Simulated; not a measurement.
# MgMnCoO4: a mean-field model with two kinds of site, by hand

Given the couplings of MgMnCoO4, at what temperature do the two kinds of site order in mean field, and which carries the larger order?

Method: LDA with U = 3.5 eV on Co d and U = 4 eV on Mn d; plane-wave spin-polarised DFT, collinear, default PAW files, exchange couplings from one run's states.

In doubt: couplings from runs with rigid moments are approximate, which bears on exchange couplings and what follows from them.

### 1. Set-up

Symmetry: P2/m, No. 10, monoclinic system. Conventional cell: a = 5.203 Å, b = 2.958 Å, c = 5.226 Å, α = 90.00°, β = 108.98°, γ = 90.00°. Nearest to Mg lie 6 O at 2.10 to 2.14 Å. Mn has 6 O at 1.93 to 1.95 Å nearest. Nearest to Co lie 6 O at 2.13 to 2.15 Å. O has 2 Mn at 1.95 Å and 1 Co at 2.13 Å and 1 Mg at 2.14 Å nearest. O has 1 Mn at 1.93 Å and 2 Mg at 2.10 Å and 2 Co at 2.15 Å nearest. Farther neighbours and most contacts between anions are not listed.

### 2. Given

Contents of input.yaml:

```yaml
crystal:
  lattice:
    - [5.2026107945, 0.0, 0.0]
    - [0.0, 2.9580887655, 0.0]
    - [-3.3994402766, 0.0, 9.8837356864]
  atoms:
    - { symbol: Mg, position: [0.0, 0.0, 0.0] }
    - { symbol: Mg, position: [0.0, 0.0, 0.5] }
    - { symbol: Mn, position: [0.0, 0.5, 0.25], spin: 2.8 }
    - { symbol: Mn, position: [0.0, 0.5, 0.75], spin: -2.8 }
    - { symbol: Co, position: [0.5, 0.0, 0.25], spin: -2.6 }
    - { symbol: Co, position: [0.5, 0.0, 0.75], spin: 2.6 }
    - { symbol: O, position: [0.211301, 0.0, 0.3551515] }
    - { symbol: O, position: [0.211301, 0.0, 0.8551515] }
    - { symbol: O, position: [0.778956, 0.5, 0.366515] }
    - { symbol: O, position: [0.778956, 0.5, 0.866515] }
    - { symbol: O, position: [0.221044, 0.5, 0.133485] }
    - { symbol: O, position: [0.221044, 0.5, 0.633485] }
    - { symbol: O, position: [0.788699, 0.0, 0.1448485] }
    - { symbol: O, position: [0.788699, 0.0, 0.6448485] }
magnetization:
  spin_polarized: true
kpoints:
  mp_grid: { grid: [6, 8, 3] }
  band_path:
    path:
      - [0.0, 0.0, 0.0]
      - [0.0, -0.5, 0.0]
      - [0.0, -0.5, -0.5]
      - [0.0, 0.0, -0.5]
      - [0.0, 0.0, 0.0]
      - [-0.5, 0.0, 0.0]
      - [-0.5, -0.5, 0.0]
    npoints: 11
hamiltonian:
  xc: lda
  hubbard:
    sites:
      - { species: Co, l: d, u_eff: 3.5, starting_ns: occupation_matrices }
      - { species: Mn, l: d, u_eff: 4.0, starting_ns: occupation_matrices }
    projectors: ortho-atomic
scf:
  occupations: { method: fermi_dirac, width: 0.1 }
  lower_state_search: "off"
output:
  write_bands: true
  eigenstates:
    nscf_kmesh: { grid: [6, 8, 3] }
    top_band: c132
    exchange_couplings:
      magnetic: [{ species: Mn }, { species: Co }]
      moments: constrained
checkpoint:
  read: ground.run
```

On the command line:

```sh
> dft run input.yaml --threads 4 --pin off --max-ram 8192MiB --backend cpu --events-out ev --progress --plain --runs-dir out
```

Numbers of over 12 decimals in the logs are rounded to 6 here.

Log:

```text
[...]
k-point 1 ↑: bands = [... 62 lower, 7.1129, 7.3716, 7.4337, 8.0511, 9.9383, 10.3653, 10.5329, 10.6197, ... 16 higher]
  k-point 2 ↑: bands = [... 62 lower, 7.3826, 7.4732, 7.5238, 7.9474, 9.9660, 10.0127, 10.6161, 10.7815, ... 16 higher]
  k-point 49 ↓: bands = [... 62 lower, 7.3393, 7.3910, 7.7125, 7.8648, 9.7029, 10.2278, 10.7905, 10.8258, ... 16 higher]
Occupation matrices written to <dir>
[key lines of the parts left out:]
SCF converged after 15 iterations
Magnetization: -0.0000 μB (66.0000 up, 66.0000 down)
Free energy (F): -26048.690339 eV
Fermi energy:    8.734817 eV
```

Wall time 32 min (4 threads of Arm Neoverse V1, shared host); peak memory 3.6 GiB; 2.1 h of CPU time.

This run about the antiferromagnetic state, at constrained moments, gave the couplings below, with E = −Σ J_ij e_i·e_j over ordered pairs of unit vectors. The magnetic atoms fall into two kinds: Mn(A) (Mn3 and Mn4) and Co(B) (Co5 and Co6). For one atom of each kind the table lists the shells whose term z × |J| reaches 5 % of the larger total from either end (a cut chosen so that the result stays within 4 % of the full sum); s is +1 for parallel and −1 for opposed moments in this state.

| from | to | distance (Å) | z | s | J (meV) | z s J (meV) |
| --- | --- | --- | --- | --- | --- | --- |
| Mn(A) | Mn(A) | 2.96 | 2 | +1 | 11.3 | 22.6 |
| Mn(A) | Mn(A) | 5.92 | 2 | +1 | -0.865 | -1.73 |
| Mn(A) | Co(B) | 2.99 | 4 | -1 | -2.08 | 8.32 |
| Co(B) | Mn(A) | 2.99 | 4 | -1 | -2.08 | 8.32 |
| Co(B) | Co(B) | 2.96 | 2 | +1 | 3.02 | 6.04 |
| Co(B) | Co(B) | 5.98 | 4 | +1 | -0.632 | -2.53 |

### 3. The molecular fields

Let m_A and m_B be the thermal means along each atom's own direction. Each pair counts twice, so an atom of kind a feels h_a = 2 Σ_b M_ab m_b, with M_ab the sum of z s J from a to the atoms of kind b. For classical unit spins m_a ≈ h_a/(3 k_BT) near the transition, so order sets in where k_BT = (2/3) λ, with λ the largest eigenvalue of M.

| M (meV) | to Mn(A) | to Co(B) |
| --- | --- | --- |
| from Mn(A) | 20.87 | 8.32 |
| from Co(B) | 8.32 | 3.512 |

λ = (M_AA + M_BB)/2 + √[((M_AA − M_BB)/2)² + M_AB M_BA] = 12.19 + √[(8.679)² + 69.22] = 24.2 meV, so T = 2 × 24.21 / (3 × 0.08617) = 187 K. The program, with all shells, gives 188 K.

### 4. Outcome

| Property | Result |
| --- | --- |
| largest eigenvalue of M | 24.2 meV |
| mean-field temperature by hand | 187 K |
| mean-field temperature of the program | 188 K |

The 2 × 2 matrix gives a mean-field temperature of 187 K, 0.47 % from the program's value. The eigenvector has m_B/m_A = 0.40: just below the transition Mn(A) carries the larger order. With fluctuations the other estimates are 58.7 K by Tyablikov.

What this leaves open: In sibling runs with other settings (the kind of rotation, Hund's J and double counting; 3 of 3 at rigid moments) the mean-field temperature, where this order stays the lowest by its couplings, runs from 159 to 184 K; it is not, or not firmly, in 1 (U = 4 eV, J = 0.5 eV on Co d and U = 4.5 eV, J = 0.5 eV on Mn d). This exercise is set only for crystals whose listed pairs give the program's mean-field value within 4 %, so that agreement is no test of the method. Temperatures are for classical spins of fixed length. The cell is a computed entry of a database, at its computed volume; whether it is the phase that this substance takes at low temperature was not checked, so the results belong to this structure alone. Left out of this account: 3 Monte Carlo runs that failed a check (kept pairs that miss the full mean field or do not join the spins in all directions, a cold end out of equilibrium, or a doubtful anisotropy). The program's own search for lower states was off in the run that this rests on.

[Logs and program files are shortened in this print: banners, set-up blocks, solver, clock and traceback lines can be left out without a mark of their own.]

[Logs are printed without paths, hosts, clocks, repeated set-up lines and the standing remarks that a program may print on its own settings, such as how far it seeks lower states.]

[Hosts, paths, dates, database ids (printed as entryN), source tags and the programs' standing remarks are cut or masked in the printed files.]

[Where a cell is said to come from a database of computed structures, the database is the Materials Project.]
